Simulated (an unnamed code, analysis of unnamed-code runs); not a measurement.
# Reproducing a measured vacancy formation: monovacancy in Tl

How near does this set-up come to the measured vacancy formation? Subject: monovacancy in Tl. Set-up: PBEsol, 64-site cell, PBEsol lattice, 420 eV, k: 4x4x4 Gamma-centred. The model is a cell of 64 host atoms with 1 Tl taken out. The formation energy is the energy of the cell with the vacancy less that of the same number of atoms in the perfect cell. A local or semilocal functional is the cheapest first rung.

What was measured. Vacancy formation energy: 0.46 eV, by a method that the citing table doesn't name (quoted in “Determination of the parameters of Heine and Abarenkov model potential in hcp crystals”, 2019, Arunoday Ghorai and Amitava Ghorai, 2019 (year inferred), quoting earlier work (1991)).

Main program and level: unnamed code; plane-wave PAW DFT, PBEsol; relaxation of all atoms of a defect supercell.

### Step 1. The structure

The cell holds 63 atoms: 63 Tl. Cell: a = 16.253 Å, b = 16.253 Å, c = 12.908 Å, α = 124.2°, β = 124.2°, γ = 96.2°. It derives from Tl (space group P6_3/mmc). Nearest the centre at fractional (0.479, 0.646, 0.500): Tl8 at 3.38 Å, Tl52 at 3.38 Å, Tl60 at 3.38 Å, Tl63 at 3.38 Å, Tl61 at 3.38 Å, Tl30 at 3.38 Å, Tl4 at 3.49 Å, Tl56 at 3.49 Å.

The host's primitive cell comes from a first run (plane-wave PAW DFT, PBEsol; relaxation of the host's cell and atoms): vectors of 3.492, 3.492 and 5.428 Å. That is 28.65 Å³ an atom, 0.3 % over the diffraction cell's volume. The supercell is built on it.

### Step 2. Relaxation, charge 0

Every later number rests on the structure around the defect, so the atoms are relaxed at the host's lattice first.

File relax/input.yaml:

```yaml
relax:
  f_tol: 0.02
  max_steps: 80
  escape_saddle: false
crystal:
  lattice:
    - [-10.47480242, 6.04763, 10.85617934]
    - [10.47480242, -6.04763, 10.85617934]
    - [3.49160081, 6.04763, -10.85617934]
  atoms:
    - { symbol: Tl, position: [0.229166667, 0.145833333, 0.25] }
    - { symbol: Tl, position: [0.229166667, 0.395833333, 0.0] }
    - { symbol: Tl, position: [0.479166667, 0.145833333, 0.0] }
    - { symbol: Tl, position: [0.479166667, 0.395833333, 0.25] }
    - { symbol: Tl, position: [0.020833333, 0.104166667, 0.25] }
    - { symbol: Tl, position: [0.020833333, 0.354166667, 0.0] }
    - { symbol: Tl, position: [0.270833333, 0.104166667, 0.0] }
    - { symbol: Tl, position: [0.270833333, 0.354166667, 0.25] }
    - { symbol: Tl, position: [0.229166667, 0.145833333, 0.75] }
    - { symbol: Tl, position: [0.229166667, 0.395833333, 0.5] }
    - { symbol: Tl, position: [0.479166667, 0.145833333, 0.5] }
    - { symbol: Tl, position: [0.479166667, 0.395833333, 0.75] }
    - { symbol: Tl, position: [0.020833333, 0.104166667, 0.75] }
    - { symbol: Tl, position: [0.020833333, 0.354166667, 0.5] }
    - { symbol: Tl, position: [0.270833333, 0.104166667, 0.5] }
    - { symbol: Tl, position: [0.270833333, 0.354166667, 0.75] }
    - { symbol: Tl, position: [0.229166667, 0.645833333, 0.25] }
    - { symbol: Tl, position: [0.229166667, 0.895833333, 0.0] }
    - { symbol: Tl, position: [0.479166667, 0.645833333, 0.0] }
    - { symbol: Tl, position: [0.479166667, 0.895833333, 0.25] }
    - { symbol: Tl, position: [0.020833333, 0.604166667, 0.25] }
    - { symbol: Tl, position: [0.020833333, 0.854166667, 0.0] }
    - { symbol: Tl, position: [0.270833333, 0.604166667, 0.0] }
    - { symbol: Tl, position: [0.270833333, 0.854166667, 0.25] }
    - { symbol: Tl, position: [0.229166667, 0.645833333, 0.75] }
    - { symbol: Tl, position: [0.229166667, 0.895833333, 0.5] }
    - { symbol: Tl, position: [0.479166667, 0.895833333, 0.75] }
    - { symbol: Tl, position: [0.020833333, 0.604166667, 0.75] }
    - { symbol: Tl, position: [0.020833333, 0.854166667, 0.5] }
    - { symbol: Tl, position: [0.270833333, 0.604166667, 0.5] }
    - { symbol: Tl, position: [0.270833333, 0.854166667, 0.75] }
    - { symbol: Tl, position: [0.729166667, 0.145833333, 0.25] }
    - { symbol: Tl, position: [0.729166667, 0.395833333, 0.0] }
    - { symbol: Tl, position: [0.979166667, 0.145833333, 0.0] }
    - { symbol: Tl, position: [0.979166667, 0.395833333, 0.25] }
    - { symbol: Tl, position: [0.520833333, 0.104166667, 0.25] }
    - { symbol: Tl, position: [0.520833333, 0.354166667, 0.0] }
    - { symbol: Tl, position: [0.770833333, 0.104166667, 0.0] }
    - { symbol: Tl, position: [0.770833333, 0.354166667, 0.25] }
    - { symbol: Tl, position: [0.729166667, 0.145833333, 0.75] }
    - { symbol: Tl, position: [0.729166667, 0.395833333, 0.5] }
    - { symbol: Tl, position: [0.979166667, 0.145833333, 0.5] }
    - { symbol: Tl, position: [0.979166667, 0.395833333, 0.75] }
    - { symbol: Tl, position: [0.520833333, 0.104166667, 0.75] }
    - { symbol: Tl, position: [0.520833333, 0.354166667, 0.5] }
    - { symbol: Tl, position: [0.770833333, 0.104166667, 0.5] }
    - { symbol: Tl, position: [0.770833333, 0.354166667, 0.75] }
    - { symbol: Tl, position: [0.729166667, 0.645833333, 0.25] }
    - { symbol: Tl, position: [0.729166667, 0.895833333, 0.0] }
    - { symbol: Tl, position: [0.979166667, 0.645833333, 0.0] }
    - { symbol: Tl, position: [0.979166667, 0.895833333, 0.25] }
    - { symbol: Tl, position: [0.520833333, 0.604166667, 0.25] }
    - { symbol: Tl, position: [0.520833333, 0.854166667, 0.0] }
    - { symbol: Tl, position: [0.770833333, 0.604166667, 0.0] }
    - { symbol: Tl, position: [0.770833333, 0.854166667, 0.25] }
    - { symbol: Tl, position: [0.729166667, 0.645833333, 0.75] }
    - { symbol: Tl, position: [0.729166667, 0.895833333, 0.5] }
    - { symbol: Tl, position: [0.979166667, 0.645833333, 0.5] }
    - { symbol: Tl, position: [0.979166667, 0.895833333, 0.75] }
    - { symbol: Tl, position: [0.520833333, 0.604166667, 0.75] }
    - { symbol: Tl, position: [0.520833333, 0.854166667, 0.5] }
    - { symbol: Tl, position: [0.770833333, 0.604166667, 0.5] }
    - { symbol: Tl, position: [0.770833333, 0.854166667, 0.75] }
basis:
  ecutwfc: 420
  xc_grid: 2
hamiltonian:
  xc: pbesol
kpoints:
  mp_grid: { grid: [4, 4, 4] }
scf:
  occupations: { method: methfessel_paxton, width: 0.1 }
  max_iter: 120
output:
  forces: true
checkpoint:
  write: "../relax.run"
  compress: false
  write_wavefunctions: true
  write_every: 100000
```

Run with:

```
dft run input.yaml --threads 4 --pin off --max-ram 14131MiB --backend cpu --events-out ev --progress --plain --runs-dir out
```

Numbers of over 12 decimals in the logs are rounded to 6 here.

Log:

```text
[... repeated set-up lines and file paths are left out, and long positions are rounded to six places ...]
Engine: dft, aarch64-unknown-linux-gnu
Pseudopotentials: kind: paw
Pseudopotential: Tl, paw, valence charge 13, recommended cutoff 420 eV (normal), Tl.paw
Functional definition: PBEsol
  exchange = pbesol_x
  correlation = pbesol_c
Crystal: 63 atoms, lattice volume = 1833.905 Å³
Basis set: ecut = 420 eV, 35863 PW (Γ), exchange–correlation on 240×240×180 points (8 copies of the dense FFT grid, shifted against one another)
Bands: 492, of which v1, the nominal top of the filled ones, is band 410 counted from 1 (409 counted from 0)
Symmetry: 4 space group operations
Space group: Fmm2 (ITA 42), of the structure as read, at distance tolerance 1.2e-4 Å
k-points: 18 of 64 (time reversal used)
Non-local potential: Tl, projectors of the file, l = 0: 2, l = 1: 2, l = 2: 2, l = 3: 1
PAW form: soft (Blöchl's): semilocal exchange-correlation on the pseudo side does not see the compensation charge
PAW frozen core: Tl, regenerated for the run's functional, and the local potential with it (the file was generated under x = pbe(κ = 0.804, μ = 0.219515), c = pbe(β = 0.066725))
PAW one-centre angular grid: Tl, 590 points (default); XC on 64 Gauss nodes
Initial density: superposition of atomic densities (neutral atoms: chi_scale 0, normalization atom), corrected by the library's trained network
Initial wavefunctions: pseudopotential atomic-orbital guess
Functional: x = pbesol(κ = 0.804, μ = 0.123457), c = pbesol(β = 0.046)
SCF iter   1: F=—  HF=-711627.041896 eV  |F-HF|=—  |Δ(HF+E_count)|=         —  Δρ=2.59e-3  dr2=1.54e-1  ethr=1.77e-3  ⟨swp⟩=6.0  Hψ=36321  notcnv=0
preconditioner: auto → Kerker (q_TF=auto, 2.385 Å⁻¹)  [metal: Δε(μ)=0.020 eV  Ē_g=12.261 eV  σ=0.100 eV  W_gap=0.17  n_scr=420 (ndim 8)  ℏωp=24.8 eV  f_vac=0.007  D(μ)=29.04/eV (n_scr^D=152)]
SCF iter   2: F=—  HF=-711626.977314 eV  |F-HF|=—  |Δ(HF+E_count)|=   6.46e-2  S|Δr|=    0.00e0  Δρ=1.13e-3  dr2=3.73e-2  ethr=1.88e-5  ⟨swp⟩=3.0  Hψ=17559  notcnv=0  defer=11
SCF iter   3: F=—  HF=-711626.965494 eV  |F-HF|=—  |Δ(HF+E_count)|=   1.18e-2  S|Δr|=    0.00e0  Δρ=3.01e-4  dr2=3.29e-3  ethr=4.55e-6  ⟨swp⟩=2.2  Hψ=14720  notcnv=0  defer=11
SCF iter   4: F=—  HF=-711626.965782 eV  |F-HF|=—  |Δ(HF+E_count)|=   2.88e-4  S|Δr|=    0.00e0  Δρ=5.27e-5  dr2=1.22e-4  ethr=4.02e-7  ⟨swp⟩=3.0  Hψ=15882  notcnv=0  defer=11
SCF iter   5: F=—  HF=-711626.965781 eV  |F-HF|=—  |Δ(HF+E_count)|=   1.31e-6  S|Δr|=    0.00e0  Δρ=1.55e-5  dr2=1.36e-5  ethr=1.49e-8  ⟨swp⟩=3.0  Hψ=15810  notcnv=0  defer=11
SCF iter   6: F=-711626.965779 eV  HF=-711626.965780 eV  |F-HF|=8.14e-7  |Δ(HF+E_count)|=   3.23e-7  S|Δr|=    0.00e0  Δρ=3.99e-6  dr2=1.27e-6  ethr=1.22e-9  ⟨swp⟩=3.0  Hψ=18150  notcnv=0
SCF 1 converged in 6 iterations: F = -711626.965779 eV  dr2 = 1.27e-6
  greatest PAW one-centre occupation: 0.962 electrons in one spin orbital (limit 2), on the Tl atom at site 16 (counted from 0), in its partial waves of l = 2
relax step   1: F+E_penalty+E_count = -711626.96577945 eV  Δ(F+E_penalty+E_count) = +0.000e0 eV  max|allowed force component| = 1.093e-1 eV/Å  Δτ_max = 0.0000 Å  (6 SCF iters, dr2 threshold 1.00e-5 eV, accepted)
[... the SCF cycles and remarks between the steps are left out from here to the last step ...]
relax step   2: F+E_penalty+E_count = -711627.01028587 eV  Δ(F+E_penalty+E_count) = -4.451e-2 eV  max|allowed force component| = 4.653e-2 eV/Å  Δτ_max = 0.0503 Å  (7 SCF iters, dr2 threshold 7.47e-7 eV, accepted)
SCF iter   1: F=—  HF=-711627.023419 eV  |F-HF|=—  |Δ(HF+E_count)|=         —  Δρ=4.81e-4  dr2=6.26e-3  ethr=8.81e-6  ⟨swp⟩=6.1  Hψ=26099  notcnv=0  defer=700
SCF iter   2: F=—  HF=-711627.022771 eV  |F-HF|=—  |Δ(HF+E_count)|=   6.48e-4  S|Δr|=    0.00e0  Δρ=2.87e-4  dr2=3.73e-3  ethr=7.64e-7  ⟨swp⟩=1.0  Hψ=10188  notcnv=0  defer=699
SCF iter   3: F=—  HF=-711627.022250 eV  |F-HF|=—  |Δ(HF+E_count)|=   5.20e-4  S|Δr|=    0.00e0  Δρ=4.66e-5  dr2=3.52e-4  ethr=4.55e-7  ⟨swp⟩=2.0  Hψ=8358  notcnv=0  defer=699
SCF iter   4: F=—  HF=-711627.022246 eV  |F-HF|=—  |Δ(HF+E_count)|=   4.04e-6  S|Δr|=    0.00e0  Δρ=1.54e-5  dr2=5.98e-5  ethr=4.29e-8  ⟨swp⟩=2.0  Hψ=8427  notcnv=0  defer=699
SCF iter   5: F=—  HF=-711627.022996 eV  |F-HF|=—  |Δ(HF+E_count)|=   7.50e-4  S|Δr|=    0.00e0  Δρ=7.77e-6  dr2=6.19e-6  ethr=7.30e-9  ⟨swp⟩=2.0  Hψ=8785  notcnv=0  defer=699
SCF iter   6: F=—  HF=-711627.022996 eV  |F-HF|=—  |Δ(HF+E_count)|=   6.76e-8  S|Δr|=    0.00e0  Δρ=4.06e-6  dr2=1.29e-6  ethr=7.56e-10  ⟨swp⟩=2.0  Hψ=9249  notcnv=0  defer=699
SCF iter   7: F=—  HF=-711627.022997 eV  |F-HF|=—  |Δ(HF+E_count)|=   3.93e-7  S|Δr|=    0.00e0  Δρ=1.71e-6  dr2=1.63e-7  ethr=1.58e-10  ⟨swp⟩=2.1  Hψ=9327  notcnv=0  defer=699
SCF iter   8: F=-711627.022997 eV  HF=-711627.022997 eV  |F-HF|=5.12e-9  |Δ(HF+E_count)|=   1.07e-7  S|Δr|=    0.00e0  Δρ=6.25e-7  dr2=1.97e-8  ethr=1.22e-11  ⟨swp⟩=4.0  Hψ=24373  notcnv=0
SCF 3 converged in 8 iterations: F = -711627.022997 eV  dr2 = 1.97e-8
relax step   3: F+E_penalty+E_count = -711627.02299670 eV  Δ(F+E_penalty+E_count) = -1.271e-2 eV  max|allowed force component| = 1.227e-2 eV/Å  Δτ_max = 0.0508 Å  (8 SCF iters, accepted)
NSCF: frozen V_eff on 18 k-points
the band table was solved once a step of the walk had ended and its energy, with any forces and stress, was formed, with the checks that follow a solve (28753 applications of the Hamiltonian). They found nothing against the state; [...]
SCF converged after 8 iterations
Stability not checked: this state was not tested for a lower state beside it, because cold or Methfessel-Paxton smearing, or corrected tetrahedra, fill the levels in a way that the test cannot read (fill_not_monotonic; see scf.lower_state_search)
Free energy (F): -711627.022997 eV
Harris-Foulkes:  -711627.022997 eV  (|F-HF|=5.12e-9)
Internal energy: -711627.023190 eV  (E = F + TS)
E sigma→0 (E₀):  -711627.023045 eV
Entropy (-TS):   0.000193 eV (0.003 meV/atom)
Fermi energy:    9.977671 eV
--- Per-component energies (eV) ---
  E_band       = 189.967820
  E_kinetic    = 21011.682064
  E_local      = -56507.363238  (includes V_loc(G=0)·N_el)
  E_nonlocal   = 20105.231831
  E_hartree    = 20887.005384
  E_xc         = -14418.087983
  E_vxc        = -8964.953314  (∫ρ·V_xc dr)
  E_paw        = -631094.170643  (= ΣΔE_a)
  E_vpaw       = -17228.645318  (= ΣTr[D̂ρ^β])
  E_aug_tail   = 0.002137  (compensation charges beyond the density's cutoff)
  E_ewald      = -71613.733439
  E_core_change = 2.410698  (= ΣΔE_core)
  E_smearing   = 0.000193  (= −TS)
  E_closure    = -0.000000  (closes the sum)
  Σ components = -711627.022997   (vs F -711627.022997, Δ=0.00e0)
--- Forces (eV/Å), atoms counted from 1 ---
  atom   1  Tl     0.00097745     0.00060620     0.00019877
  atom   2  Tl     0.00353486    -0.01063532     0.00000000
  [... 1 atom left out ...]
  atom   4  Tl    -0.00724823     0.00300821     0.00000000
  [... 3 atoms left out ...]
  atom   8  Tl    -0.00824887    -0.00591720    -0.00386563
  [... 21 atoms left out ...]
  atom  30  Tl     0.00910715    -0.00525801     0.00193893
  [... 18 atoms left out ...]
  atom  49  Tl     0.01097789     0.00225638     0.00000000
  [... 2 atoms left out ...]
  atom  52  Tl    -0.00824887    -0.00591720     0.00386563
  [... 3 atoms left out ...]
  atom  56  Tl    -0.00622930     0.00477305    -0.00000000
  [... 3 atoms left out ...]
  atom  60  Tl     0.00100001     0.01010233    -0.00386563
  atom  61  Tl     0.00910715    -0.00525801    -0.00193893
  [... 1 atom left out ...]
  atom  63  Tl     0.00100001     0.01010233     0.00386563
  max |Σ_I F_I| component: 2.14e-6 eV/Å
--- Band table (eV; the first three rows and the last of 18) ---
  k-point 0: bands = ["-1.8827", "-1.8795", "-1.8794", "-1.7780", [... 484 left out ...] "14.3345", "14.4483", "14.6707", "14.7026"]
  k-point 1: bands = ["-1.8450", "-1.8425", "-1.8154", "-1.8135", [... 484 left out ...] "14.5636", "14.5693", "14.6121", "14.6218"]
  [... further k-points left out ...]
--- Relaxed structure (3 steps of the walk, 3 accepted, 0 SCFs on fresh bases) ---
  F+E_penalty+E_count = -711627.02299670 eV   max|allowed force component| = 1.227e-2 eV/Å
  atoms:
    - { symbol: Tl, position: [0.230163, 0.147774, 0.250415] }
    - { symbol: Tl, position: [0.233223, 0.399728, 0.007950] }
    [... 1 atom left out ...]
    - { symbol: Tl, position: [0.478150, 0.399266, 0.252416] }
    [... 3 atoms left out ...]
    - { symbol: Tl, position: [0.275374, 0.362037, 0.256888] }
    [... 21 atoms left out ...]
    - { symbol: Tl, position: [0.277081, 0.604972, 0.5] }
    [... 18 atoms left out ...]
    - { symbol: Tl, position: [0.725272, 0.891777, -0.007950] }
    [... 2 atoms left out ...]
    - { symbol: Tl, position: [0.519852, 0.606514, 0.256888] }
    [... 3 atoms left out ...]
    - { symbol: Tl, position: [0.725734, 0.646850, 0.747584] }
    [... 3 atoms left out ...]
    - { symbol: Tl, position: [0.518486, 0.605148, 0.743112] }
    - { symbol: Tl, position: [0.520028, 0.847919, 0.500000] }
    [... 1 atom left out ...]
    - { symbol: Tl, position: [0.762963, 0.849626, 0.743112] }
```

The job ended after 43 min (4 threads of Arm Neoverse V1, shared host; peak memory 14 GiB).

Relaxation path:

| step | energy less that of the first step (eV) | largest force component (eV/Å) |
| --- | --- | --- |
| 1 | 0.0000 | 0.1093 |
| 2 | -0.0445 | 0.0465 |
| 3 | -0.0572 | 0.0123 |

Forces are held to the 4 operations that the run works with; a distortion that breaks them can't arise in this run.

The atoms that moved most (Å):

| atom | dx | dy | dz | length |
| --- | --- | --- | --- | --- |
| Tl61 | -0.057 | 0.033 | -0.077 | 0.101 |
| Tl30 | -0.057 | 0.033 | 0.077 | 0.101 |
| Tl52 | 0.059 | 0.022 | -0.060 | 0.087 |
| Tl63 | 0.011 | -0.062 | -0.060 | 0.087 |
| Tl8 | 0.059 | 0.022 | 0.060 | 0.087 |
| Tl60 | 0.011 | -0.062 | 0.060 | 0.087 |
| Tl4 | 0.055 | -0.012 | 0.000 | 0.056 |
| Tl56 | 0.038 | -0.042 | 0.000 | 0.056 |

The atoms nearest to the centre after the run:

| atom | distance (Å) |
| --- | --- |
| Tl30 | 3.280 |
| Tl61 | 3.280 |
| Tl8 | 3.296 |
| Tl52 | 3.296 |
| Tl63 | 3.296 |
| Tl60 | 3.296 |
| Tl2 | 3.436 |
| Tl49 | 3.436 |
| Tl4 | 3.437 |
| Tl56 | 3.437 |
| Tl17 | 3.439 |
| Tl27 | 3.439 |

This step gave:

| Item | Value |
| --- | --- |
| free energy | -711627.0230 eV |

The relaxation ends 0.9 meV an atom lower, with a largest force component of 0.012 eV/Å.

### Step 3. Defect-free supercell

The perfect cell is run with the same cutoff and k-points as the defect cell, so that sampling errors largely cancel in the difference.

This step: plane-wave PAW DFT, PBEsol; single point of the defect-free supercell.

System of this step: The cell holds 64 atoms: 64 Tl. Cell: a = 16.253 Å, b = 16.253 Å, c = 12.908 Å, α = 124.2°, β = 124.2°, γ = 96.2°.

File host/input.yaml:

```yaml
crystal:
  lattice:
    - [-10.4748024245, 6.0476299995, 10.8561793399]
    - [10.4748024245, -6.0476299995, 10.8561793399]
    - [3.4916008082, 6.0476299995, -10.8561793399]
  atoms:
    - { symbol: Tl, position: [0.2291666667, 0.1458333333, 0.25] }
    - { symbol: Tl, position: [0.2291666667, 0.3958333333, 0.0] }
    - { symbol: Tl, position: [0.4791666667, 0.1458333333, 0.0] }
    - { symbol: Tl, position: [0.4791666667, 0.3958333333, 0.25] }
    - { symbol: Tl, position: [0.0208333333, 0.1041666667, 0.25] }
    - { symbol: Tl, position: [0.0208333333, 0.3541666667, 0.0] }
    - { symbol: Tl, position: [0.2708333333, 0.1041666667, 0.0] }
    - { symbol: Tl, position: [0.2708333333, 0.3541666667, 0.25] }
[... 50 atom lines left out ...]
    - { symbol: Tl, position: [0.9791666667, 0.6458333333, 0.5] }
    - { symbol: Tl, position: [0.9791666667, 0.8958333333, 0.75] }
    - { symbol: Tl, position: [0.5208333333, 0.6041666667, 0.75] }
    - { symbol: Tl, position: [0.5208333333, 0.8541666667, 0.5] }
    - { symbol: Tl, position: [0.7708333333, 0.6041666667, 0.5] }
    - { symbol: Tl, position: [0.7708333333, 0.8541666667, 0.75] }
basis:
  ecutwfc: 420
  xc_grid: 2
hamiltonian:
  xc: pbesol
kpoints:
  mp_grid: { grid: [4, 4, 4] }
scf:
  occupations: { method: methfessel_paxton, width: 0.1 }
  max_iter: 120
output:
  forces: true
```

Log:

```text
[...]
Crystal: 64 atoms, lattice volume = 1833.905 Å³
Basis set: ecut = 420 eV, 35863 PW (Γ), exchange–correlation on 240×240×180 points (8 copies of the dense FFT grid, shifted against one another)
Bands: 480, of which v1, the nominal top of the filled ones, is band 416 counted from 1 (415 counted from 0)
Symmetry: 256 space group operations
[...]
k-points: 18 of 64
[...]
SCF iter   1: F=—  HF=-722923.287089 eV  |F-HF|=—  |Δ(HF+E_count)|=         —  Δρ=2.61e-3  dr2=1.45e-1  ethr=1.77e-3  ⟨swp⟩=6.0  Hψ=35030  notcnv=0  defer=2
[...]
SCF iter   6: F=-722923.214902 eV  HF=-722923.214902 eV  |F-HF|=2.07e-8  |Δ(HF+E_count)|=   3.29e-7  S|Δr|=    0.00e0  Δρ=2.25e-6  dr2=1.15e-7  ethr=1.20e-10  ⟨swp⟩=3.0  Hψ=23735  notcnv=0
SCF 1 converged in 6 iterations: F = -722923.214902 eV  dr2 = 1.15e-7
[...]
SCF converged after 6 iterations
[...]
Free energy (F): -722923.214902 eV
[...]
Internal energy: -722923.204047 eV  (E = F + TS)
E sigma→0 (E₀):  -722923.212188 eV
Entropy (-TS):   -0.010854 eV (-0.170 meV/atom)
Fermi energy:    10.203980 eV
[...]
--- Forces (eV/Å), atoms counted from 1 ---
  atom   1  Tl    -0.00260536     0.00150420    -0.00000000
  atom   2  Tl    -0.00260536     0.00150420    -0.00000000
  atom   3  Tl    -0.00260536     0.00150420    -0.00000000
  atom   4  Tl    -0.00260536     0.00150420    -0.00000000
  atom   5  Tl     0.00260536    -0.00150420    -0.00000000
  atom   6  Tl     0.00260536    -0.00150420    -0.00000000
  atom   7  Tl     0.00260536    -0.00150420     0.00000000
  atom   8  Tl     0.00260536    -0.00150420     0.00000000
[...]
atom  61  Tl     0.00260536    -0.00150420     0.00000000
  atom  62  Tl     0.00260536    -0.00150420     0.00000000
  atom  63  Tl     0.00260536    -0.00150420     0.00000000
  atom  64  Tl     0.00260536    -0.00150420     0.00000000
  max |Σ_I F_I| component: 4.94e-17 eV/Å
```

The job ended after 5.5 min (4 threads; peak memory 11 GiB).

In the SCF lines HF is the Harris–Foulkes energy and dr2 the Hartree energy of the density residual, in eV; the loop may stop once dr2 is under the threshold and the program's other checks hold. Hψ counts applications of the Hamiltonian.

This step gave:

- free energy: -722923.2149 eV
- smearing term TS: 0.01085 eV

### Step 4. Summary of results

```yaml
energy_gained_by_relaxing_the_atoms: 0.06 eV
vacancy_formation_energy_at_fixed_volume_0_k: 0.51 eV
time_of_the_whole_chain: 48 min on 4 threads
```

Vacancy formation energy: computed 0.51 eV, measured 0.46 eV; 0.05 eV above the measurement. The calculation is for 0 K; measured enthalpies come from near the melting point and hold vibrational and anharmonic parts. Semilocal functionals misjudge the energy of a vacancy's internal surface; LDA and PBEsol usually give larger values than PBE.

[Logs are printed without paths, hosts, clocks, repeated set-up lines and the standing remarks that a program may print on its own settings, such as how far it seeks lower states.]

[Hosts, paths, dates, database ids (printed as entryN), source tags and the programs' standing remarks are cut or masked in the printed files.]

[For some hosts the program warned that the k-mesh of the response run may be too coarse for force constants and the static dielectric constant; such warnings are not shown here.]
